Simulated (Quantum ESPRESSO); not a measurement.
# YFe2Si2: parallel and opposed starts, part 2 of 2

Does YFe2Si2 prefer parallel or opposed moments, or none?

Quantum ESPRESSO 7.5; PBE; plane waves with GBRV 1.5 PBE potentials, no spin-orbit coupling.

So far, absolute magnetization (μB): step 2 (start 1: ferro ++) 0.779.

## Step 3: Run 2 (antiferro +−)

Input file pw.in:

```
&CONTROL
  calculation = 'scf'
  prefix = 'pwscf'
  outdir = './tmp'
  pseudo_dir = './pseudo'
  disk_io = 'nowf'
/
&SYSTEM
  ibrav = 0
  celldm(1) = 8
  nat = 5
  ntyp = 4
  ecutwfc = 40
  ecutrho = 280
  nbnd = 35
  occupations = 'smearing'
  smearing = 'fd'
  degauss = 0.00367493
  nspin = 2
  starting_magnetization(1) = 0
  starting_magnetization(2) = 0.175
  starting_magnetization(3) = -0.175
  starting_magnetization(4) = 0
/
&ELECTRONS
  conv_thr = 1d-08
  electron_maxstep = 150
  mixing_beta = 0.3
/
ATOMIC_SPECIES
Y      88.9058 y_pbe_v1.4.uspp.F.UPF
Fe1    55.8450 fe_pbe_v1.5.uspp.F.UPF
Fe2    55.8450 fe_pbe_v1.5.uspp.F.UPF
Si     28.0850 si_pbe_v1.uspp.F.UPF
CELL_PARAMETERS alat
  -0.4633372241817    0.4633372241817    1.1752915416344
   0.4633372241817   -0.4633372241817    1.1752915416344
   0.4633372241817    0.4633372241817   -1.1752915416344
ATOMIC_POSITIONS crystal
Y       0.0000000000    0.0000000000    0.0000000000
Fe1     0.7500000000    0.2500000000    0.5000000000
Fe2     0.2500000000    0.7500000000    0.5000000000
Si      0.6373464200    0.6373464200    0.0000000000
Si      0.3626535800    0.3626535800    0.0000000000
K_POINTS automatic
12 12 12 0 0 0
```

Command:

```console
$ OMP_NUM_THREADS=1 mpirun -n 4 pw.x -nk 4 -in pw.in > pw.out
```

Output:

```text
[banner, memory and clock lines left out]
Program PWSCF v.7.5 starts

     Message from routine setup:
     using ibrav=0 with symmetry is DISCOURAGED, use correct ibrav instead

     bravais-lattice index     =            0
     lattice parameter (alat)  =       8.0000  a.u.
     unit-cell volume          =     516.7375 (a.u.)^3
     number of atoms/cell      =            5
     number of atomic types    =            4
     number of electrons       =        51.00
     number of Kohn-Sham states=           35
     kinetic-energy cutoff     =      40.0000  Ry
     charge density cutoff     =     280.0000  Ry
     scf convergence threshold =      1.0E-08
     mixing beta               =       0.3000
     number of iterations used =            8  plain     mixing
     Exchange-correlation= SLA  PW   PBE  PBE
                           (   1   4   3   4   0   0   0)

     celldm(1)=   8.000000  celldm(2)=   0.000000  celldm(3)=   0.000000
     celldm(4)=   0.000000  celldm(5)=   0.000000  celldm(6)=   0.000000

     crystal axes: (cart. coord. in units of alat)
               a(1) = (  -0.463337   0.463337   1.175292 )
               a(2) = (   0.463337  -0.463337   1.175292 )
               a(3) = (   0.463337   0.463337  -1.175292 )

     reciprocal axes: (cart. coord. in units 2 pi/alat)
               b(1) = ( -0.000000  1.079128  0.425426 )
               b(2) = (  1.079128 -0.000000  0.425426 )
               b(3) = (  1.079128  1.079128  0.000000 )

     PseudoPot. # 1 for Y  read from file:
     y_pbe_v1.4.uspp.F.UPF
     Pseudo is Ultrasoft + core correction, Zval = 11.0

     PseudoPot. # 2 for Fe read from file:
     fe_pbe_v1.5.uspp.F.UPF
     Pseudo is Ultrasoft + core correction, Zval = 16.0

     PseudoPot. # 3 for Fe read from file:
     fe_pbe_v1.5.uspp.F.UPF
     Pseudo is Ultrasoft + core correction, Zval = 16.0

     PseudoPot. # 4 for Si read from file:
     si_pbe_v1.uspp.F.UPF
     Pseudo is Ultrasoft + core correction, Zval =  4.0

     atomic species   valence    mass     pseudopotential
     Y                11.00    88.90580     Y ( 1.00)
     Fe1              16.00    55.84500     Fe( 1.00)
     Fe2              16.00    55.84500     Fe( 1.00)
     Si                4.00    28.08500     Si( 1.00)

     Starting magnetic structure
     atomic species   magnetization
     Y               0.000
     Fe1             0.175
     Fe2            -0.175
     Si              0.000

      8 Sym. Ops. (no inversion) found

   Cartesian axes

     site n.     atom                  positions (alat units)
         1        Y      tau(   1) = (   0.0000000   0.0000000   0.0000000  )
         2        Fe1    tau(   2) = (   0.0000000   0.4633372   0.5876458  )
         3        Fe2    tau(   3) = (   0.4633372   0.0000000   0.5876458  )
         4        Si     tau(   4) = (   0.0000000  -0.0000000   1.4981357  )
         5        Si     tau(   5) = (  -0.0000000  -0.0000000   0.8524474  )

     number of k points=   163  Fermi-Dirac smearing, width (Ry)=  0.0037

     Number of k-points >= 100: set verbosity='high' to print them.

     Dense  grid:    40803 G-vectors     FFT dimensions: (  60,  60,  60)

     Smooth grid:    17713 G-vectors     FFT dimensions: (  45,  45,  45)

     Check: negative core charge=   -0.000024
     Generating pointlists ...
     new r_m :   0.3013 (alat units)  2.4106 (a.u.) for type    1
     new r_m :   0.2201 (alat units)  1.7611 (a.u.) for type    2
     new r_m :   0.2201 (alat units)  1.7611 (a.u.) for type    3
     new r_m :   0.2201 (alat units)  1.7611 (a.u.) for type    4

     Initial potential from superposition of free atoms

     starting charge      48.9942, renormalised to      51.0000
     Starting wfcs are   47 randomized atomic wfcs

     Self-consistent Calculation

     iteration #  1     ecut=    40.00 Ry     beta= 0.30
     Davidson diagonalization with overlap
     ethr =  1.00E-02,  avg # of iterations =  3.0

     total energy              =    -612.82981717 Ry
     estimated scf accuracy    <       1.25663933 Ry

     total magnetization       =     0.00 Bohr mag/cell
     absolute magnetization    =     3.54 Bohr mag/cell

     iteration #  2     ecut=    40.00 Ry     beta= 0.30
     Davidson diagonalization with overlap
     ethr =  2.46E-03,  avg # of iterations =  1.8

     total energy              =    -612.85698382 Ry
     estimated scf accuracy    <       0.24473587 Ry

     total magnetization       =    -0.00 Bohr mag/cell
     absolute magnetization    =     3.40 Bohr mag/cell

     [... further iterations left out ...]

     iteration # 25     ecut=    40.00 Ry     beta= 0.30
     Davidson diagonalization with overlap
     ethr =  6.71E-11,  avg # of iterations =  4.1

     total energy              =    -612.94477100 Ry
     estimated scf accuracy    <       0.00000001 Ry

     total magnetization       =    -0.00 Bohr mag/cell
     absolute magnetization    =     0.01 Bohr mag/cell

     iteration # 26     ecut=    40.00 Ry     beta= 0.30
     Davidson diagonalization with overlap
     ethr =  2.84E-11,  avg # of iterations =  3.4

     Magnetic moment per site  (integrated on atomic sphere of radius R)
     atom   1 (R=0.301)  charge=  8.8915  magn=  0.0000
     atom   2 (R=0.220)  charge= 14.0443  magn= -0.0033
     atom   3 (R=0.220)  charge= 14.0442  magn=  0.0013
     atom   4 (R=0.220)  charge=  1.6956  magn=  0.0000
     atom   5 (R=0.220)  charge=  1.6956  magn=  0.0000

     End of self-consistent calculation

     Number of k-points >= 100: set verbosity='high' to print the bands.

     the Fermi energy is    13.0683 ev

!    total energy              =    -612.94477105 Ry
     estimated scf accuracy    <          9.2E-09 Ry
     smearing contrib. (-TS)   =      -0.00303418 Ry
     internal energy E=F+TS    =    -612.94173687 Ry

     The total energy is F=E-TS. E is the sum of the following terms:
     one-electron contribution =    -388.44059120 Ry
     hartree contribution      =     217.87969269 Ry
     xc contribution           =     -94.64100014 Ry
     ewald contribution        =    -347.73983822 Ry

     total magnetization       =    -0.00 Bohr mag/cell
     absolute magnetization    =     0.01 Bohr mag/cell

     convergence has been achieved in  26 iterations
```

It took 9.6 min on 4 MPI ranks of Arm Neoverse V1, shared host; peak memory 0.92 GiB; 38 min of CPU time.

Spin moment in the atom's sphere by atom:

```
atom  spin moment in the atom's sphere (μB)
  Y1                                 0.0000
 Fe2                                -0.0033
 Fe3                                 0.0013
 Si4                                 0.0000
 Si5                                 0.0000
```

Numbers from this step:

```yaml
smearing_term_ts: 0.04128 eV
magnetization: 0 μB
absolute_magnetization: 0.006 μB
final_state: non-magnetic
```

Valence density in the ac plane of the conventional cell at fractional y = 0.000, with atoms of Y and Fe and Si within 0.2 Å of it. It is the smooth field of the valence electrons, not physical close to the nuclei.

Ten steps, logarithmic in the rise over the least value, from '0' (0 e/Å³) to '9' (22 e/Å³), each cell a mean:
```
45531000001455
54310000000234
11000000000011
00001122210000
00012477631000
11114799962111
11223699852211
01222355432210
41121111111213
11111000011110
11110000000111
11100000000011
11100000000111
11110000001111
30111100111111
31122222222212
11223577642221
11124799962111
00113699852100
00001345421000
00000111100000
32100000000112
55420000001345
35531000001454
```
Columns run along a (3.9 Å), rows up along c (10.0 Å), edges of the conventional cell, whose origin can differ from the input's. Atoms in or near the plane, at fractional coordinates: Y at (0.00, 0.00), Fe at (0.50, 0.75), Fe at (0.50, 0.25), Si at (0.00, 0.64), Si at (0.00, 0.36).

## Step 4: Start 3: antiferro q=(0,0,1/2) +−−+

This order needs a doubled cell of 10 atoms. The wavevector q is in fractions of the reciprocal vectors of the crystal's primitive cell, as the cells of these inputs are built from it; moments change sign between cells as cos(2π q·R).

Input file pw.in:

```
&CONTROL
  calculation = 'scf'
  prefix = 'pwscf'
  outdir = './tmp'
  pseudo_dir = './pseudo'
  disk_io = 'nowf'
/
&SYSTEM
  ibrav = 0
  celldm(1) = 8
  nat = 10
  ntyp = 4
  ecutwfc = 40
  ecutrho = 280
  nbnd = 66
  occupations = 'smearing'
  smearing = 'fd'
  degauss = 0.00367493
  nspin = 2
  starting_magnetization(1) = 0
  starting_magnetization(2) = 0.175
  starting_magnetization(3) = -0.175
  starting_magnetization(4) = 0
/
&ELECTRONS
  conv_thr = 2d-08
  electron_maxstep = 150
  mixing_beta = 0.3
/
ATOMIC_SPECIES
Y      88.9058 y_pbe_v1.4.uspp.F.UPF
Fe1    55.8450 fe_pbe_v1.5.uspp.F.UPF
Fe2    55.8450 fe_pbe_v1.5.uspp.F.UPF
Si     28.0850 si_pbe_v1.uspp.F.UPF
CELL_PARAMETERS alat
  -0.4633372241817    0.4633372241817    1.1752915416344
   0.4633372241817   -0.4633372241817    1.1752915416344
   0.9266744483634    0.9266744483634   -2.3505830832689
ATOMIC_POSITIONS crystal
Y       0.0000000000    0.0000000000    0.0000000000
Y       0.0000000000    0.0000000000    0.5000000000
Fe1     0.7500000000    0.2500000000    0.2500000000
Fe2     0.7500000000    0.2500000000    0.7500000000
Fe2     0.2500000000    0.7500000000    0.2500000000
Fe1     0.2500000000    0.7500000000    0.7500000000
Si      0.6373464200    0.6373464200    0.0000000000
Si      0.6373464200    0.6373464200    0.5000000000
Si      0.3626535800    0.3626535800    0.0000000000
Si      0.3626535800    0.3626535800    0.5000000000
K_POINTS automatic
12 12 6 0 0 0
```

Output:

```text
     [... lines left out ...]
Program PWSCF v.7.5 starts
     [... lines left out ...]
     number of atoms/cell      =           10
     [... lines left out ...]
     number of electrons       =       102.00
     number of Kohn-Sham states=           66
     kinetic-energy cutoff     =      40.0000  Ry
     charge density cutoff     =     280.0000  Ry
     scf convergence threshold =      2.0E-08
     [... lines left out ...]
      8 Sym. Ops., with inversion, found ( 4 have fractional translation)
     [... lines left out ...]
     number of k points=   154  Fermi-Dirac smearing, width (Ry)=  0.0037
     [... lines left out ...]
     iteration # 22     ecut=    40.00 Ry     beta= 0.30
     [... lines left out ...]
     Magnetic moment per site  (integrated on atomic sphere of radius R)
     atom   1 (R=0.301)  charge=  8.8919  magn= -0.0000
     atom   2 (R=0.301)  charge=  8.8919  magn= -0.0000
     atom   3 (R=0.220)  charge= 14.0427  magn=  0.3624
     atom   4 (R=0.220)  charge= 14.0427  magn= -0.3601
     atom   5 (R=0.220)  charge= 14.0427  magn= -0.3601
     atom   6 (R=0.220)  charge= 14.0427  magn=  0.3624
     atom   7 (R=0.220)  charge=  1.6958  magn= -0.0001
     atom   8 (R=0.220)  charge=  1.6958  magn= -0.0001
     atom   9 (R=0.220)  charge=  1.6958  magn= -0.0001
     atom  10 (R=0.220)  charge=  1.6958  magn= -0.0001
     [... lines left out ...]
     the Fermi energy is    13.0917 ev
!    total energy              =   -1225.88979095 Ry
     estimated scf accuracy    <       0.00000001 Ry
     smearing contrib. (-TS)   =      -0.00582729 Ry
     [... lines left out ...]
     total magnetization       =     0.00 Bohr mag/cell
     absolute magnetization    =     1.68 Bohr mag/cell
     convergence has been achieved in  22 iterations
```

The job ended after 36 min (4 MPI ranks; peak memory 2.2 GiB; 2.4 h of CPU time).

Spin moment in the atom's sphere by atom:

```
atom  spin moment in the atom's sphere (μB)
  Y1                                  0.000
  Y2                                  0.000
 Fe3                                  0.362
 Fe4                                 -0.360
 Fe5                                 -0.360
 Fe6                                  0.362
 Si7                                  0.000
 Si8                                  0.000
 Si9                                  0.000
Si10                                  0.000
```

Read from the output:

```
smearing term TS       : 0.07928 eV
magnetization          : 0 μB
absolute magnetization : 1.678 μB
final state            : antiferromagnetic
```

## Step 5: Run 4, typed as antiferro q=(1/2,1/2,1/2) +−−+

This order needs a doubled cell of 10 atoms.

Input file pw.in:

```
&CONTROL
  calculation = 'scf'
  prefix = 'pwscf'
  outdir = './tmp'
  pseudo_dir = './pseudo'
  disk_io = 'nowf'
/
&SYSTEM
  ibrav = 0
  celldm(1) = 8
  nat = 10
  ntyp = 4
  ecutwfc = 40
  ecutrho = 280
  nbnd = 66
  occupations = 'smearing'
  smearing = 'fd'
  degauss = 0.00367493
  nspin = 2
  starting_magnetization(1) = 0
  starting_magnetization(2) = 0.175
  starting_magnetization(3) = -0.175
  starting_magnetization(4) = 0
/
&ELECTRONS
  conv_thr = 2d-08
  electron_maxstep = 150
  mixing_beta = 0.3
/
ATOMIC_SPECIES
Y      88.9058 y_pbe_v1.4.uspp.F.UPF
Fe1    55.8450 fe_pbe_v1.5.uspp.F.UPF
Fe2    55.8450 fe_pbe_v1.5.uspp.F.UPF
Si     28.0850 si_pbe_v1.uspp.F.UPF
CELL_PARAMETERS alat
  -0.9266744483634    0.9266744483634    2.3505830832689
   0.0000000000000    0.0000000000000    2.3505830832689
   0.0000000000000    0.9266744483634    0.0000000000000
ATOMIC_POSITIONS crystal
Y       0.0000000000    0.0000000000    0.0000000000
Y       0.5000000000    0.0000000000    0.0000000000
Fe1     0.0000000000    0.2500000000    0.5000000000
Fe2     0.5000000000    0.2500000000    0.5000000000
Fe2     0.5000000000    0.7500000000    0.5000000000
Fe1     0.0000000000    0.7500000000    0.5000000000
Si      0.0000000000    0.6373464200    0.0000000000
Si      0.5000000000    0.6373464200    0.0000000000
Si      0.0000000000    0.3626535800    0.0000000000
Si      0.5000000000    0.3626535800    0.0000000000
K_POINTS automatic
6 12 12 0 0 0
```

Output:

```text
     [... lines left out ...]
Program PWSCF v.7.5 starts
     [... lines left out ...]
     number of atoms/cell      =           10
     [... lines left out ...]
     number of electrons       =       102.00
     number of Kohn-Sham states=           66
     kinetic-energy cutoff     =      40.0000  Ry
     charge density cutoff     =     280.0000  Ry
     scf convergence threshold =      2.0E-08
     [... lines left out ...]
     16 Sym. Ops., with inversion, found ( 8 have fractional translation)
     [... lines left out ...]
     number of k points=   100  Fermi-Dirac smearing, width (Ry)=  0.0037
     [... lines left out ...]
     iteration # 21     ecut=    40.00 Ry     beta= 0.30
     [... lines left out ...]
     Magnetic moment per site  (integrated on atomic sphere of radius R)
     atom   1 (R=0.301)  charge=  8.8916  magn=  0.0001
     atom   2 (R=0.301)  charge=  8.8916  magn=  0.0001
     atom   3 (R=0.220)  charge= 14.0437  magn= -0.0043
     atom   4 (R=0.220)  charge= 14.0437  magn= -0.0034
     atom   5 (R=0.220)  charge= 14.0437  magn= -0.0034
     atom   6 (R=0.220)  charge= 14.0437  magn= -0.0043
     atom   7 (R=0.220)  charge=  1.6958  magn=  0.0002
     atom   8 (R=0.220)  charge=  1.6958  magn=  0.0002
     atom   9 (R=0.220)  charge=  1.6958  magn=  0.0002
     atom  10 (R=0.220)  charge=  1.6958  magn=  0.0002
     [... lines left out ...]
     the Fermi energy is    13.0683 ev
!    total energy              =   -1225.88954125 Ry
     estimated scf accuracy    <       0.00000002 Ry
     smearing contrib. (-TS)   =      -0.00606834 Ry
     [... lines left out ...]
     total magnetization       =    -0.02 Bohr mag/cell
     absolute magnetization    =     0.02 Bohr mag/cell
     convergence has been achieved in  21 iterations
```

Run time: 24 min. Hardware: 4 MPI ranks; peak memory 1.9 GiB; 1.6 h of CPU time.

Read from the output:

- smearing term TS: 0.08256 eV
- magnetization: -0.015 μB
- absolute magnetization: 0.018 μB
- final state: non-magnetic
- largest moment: 0 μB

## Step 6: Run 5, typed as no spin polarisation

Input file pw.in:

```
&CONTROL
  calculation = 'scf'
  prefix = 'pwscf'
  outdir = './tmp'
  pseudo_dir = './pseudo'
  disk_io = 'nowf'
/
&SYSTEM
  ibrav = 0
  celldm(1) = 8
  nat = 5
  ntyp = 3
  ecutwfc = 40
  ecutrho = 280
  nbnd = 35
  occupations = 'smearing'
  smearing = 'fd'
  degauss = 0.00367493
/
&ELECTRONS
  conv_thr = 1d-08
  electron_maxstep = 150
  mixing_beta = 0.3
/
ATOMIC_SPECIES
Y      88.9058 y_pbe_v1.4.uspp.F.UPF
Fe     55.8450 fe_pbe_v1.5.uspp.F.UPF
Si     28.0850 si_pbe_v1.uspp.F.UPF
CELL_PARAMETERS alat
  -0.4633372241817    0.4633372241817    1.1752915416344
   0.4633372241817   -0.4633372241817    1.1752915416344
   0.4633372241817    0.4633372241817   -1.1752915416344
ATOMIC_POSITIONS crystal
Y       0.0000000000    0.0000000000    0.0000000000
Fe      0.7500000000    0.2500000000    0.5000000000
Fe      0.2500000000    0.7500000000    0.5000000000
Si      0.6373464200    0.6373464200    0.0000000000
Si      0.3626535800    0.3626535800    0.0000000000
K_POINTS automatic
12 12 12 0 0 0
```

Output:

```text
     [... lines left out ...]
Program PWSCF v.7.5 starts
     [... lines left out ...]
     number of atoms/cell      =            5
     [... lines left out ...]
     number of electrons       =        51.00
     number of Kohn-Sham states=           35
     kinetic-energy cutoff     =      40.0000  Ry
     charge density cutoff     =     280.0000  Ry
     scf convergence threshold =      1.0E-08
     [... lines left out ...]
     16 Sym. Ops., with inversion, found
     [... lines left out ...]
     number of k points=   163  Fermi-Dirac smearing, width (Ry)=  0.0037
     [... lines left out ...]
     iteration # 11     ecut=    40.00 Ry     beta= 0.30
     [... lines left out ...]
     the Fermi energy is    13.0684 ev
!    total energy              =    -612.94477684 Ry
     estimated scf accuracy    <          7.3E-09 Ry
     smearing contrib. (-TS)   =      -0.00303420 Ry
     [... lines left out ...]
     convergence has been achieved in  11 iterations
```

Elapsed: 2.1 min, on 4 MPI ranks; peak memory 0.6 GiB; 8.4 min of CPU time.

Read from the output:

```yaml
smearing_term_ts: 0.04128 eV
final_state: non-magnetic (no spin polarisation)
```

## Step 7: The states side by side

An order is kept where moments of 0.15 μB or more survive with the typed signs; meshes match where a doubled cell samples the same k points as the first cell.

Orders:

```
                         start        final state  typed order kept  energy over the lowest (meV a seeded atom)  largest site moment (μB)  net moment (μB a cell of the first run)  mesh matched  CPU time (s)
                      ferro ++      ferromagnetic               yes                                           0                    0.3323                                   0.6377           yes          1727
                  antiferro +-       non-magnetic                no                                       1.362                  0.003349                                 0.002034           yes          2299
    antiferro q=(0,0,1/2) +--+  antiferromagnetic               yes                                      0.5157                    0.3624                                 0.002178           yes          8586
antiferro q=(1/2,1/2,1/2) +--+       non-magnetic                no                                       1.365                  0.004337                                 0.007559           yes          5640
          no spin polarisation       non-magnetic                 -                                       1.323                         0                                        0           yes         504.5
```

## Step 8: Summary of results

| Item | Value |
| --- | --- |
| lowest state found | ferromagnetic (from ferro ++) |
| largest site moment | 0.332 μB |
| next state with moments | antiferromagnetic, 0.516 meV a seeded atom higher |
| state without moments | 1.32 meV a seeded atom higher |

**Reading.** The two lowest states lie so close that the mesh, the smearing, the functional or spin–orbit coupling could swap them. At this level spin polarisation gains little. 2 starts lost their moments. This is the lowest of 5 collinear or spinless starts, no proof of the ground state.

[Logs and program files are shortened in this print: banners, set-up blocks, solver, clock and traceback lines can be left out without a mark of their own.]

[Logs are printed without paths, hosts, clocks, repeated set-up lines and the standing remarks that a program may print on its own settings, such as how far it seeks lower states.]

[Hosts, paths, dates, database ids (printed as entryN), source tags and the programs' standing remarks are cut or masked in the printed files.]

[Where a cell is said to come from a database of computed structures, the database is the Materials Project.]
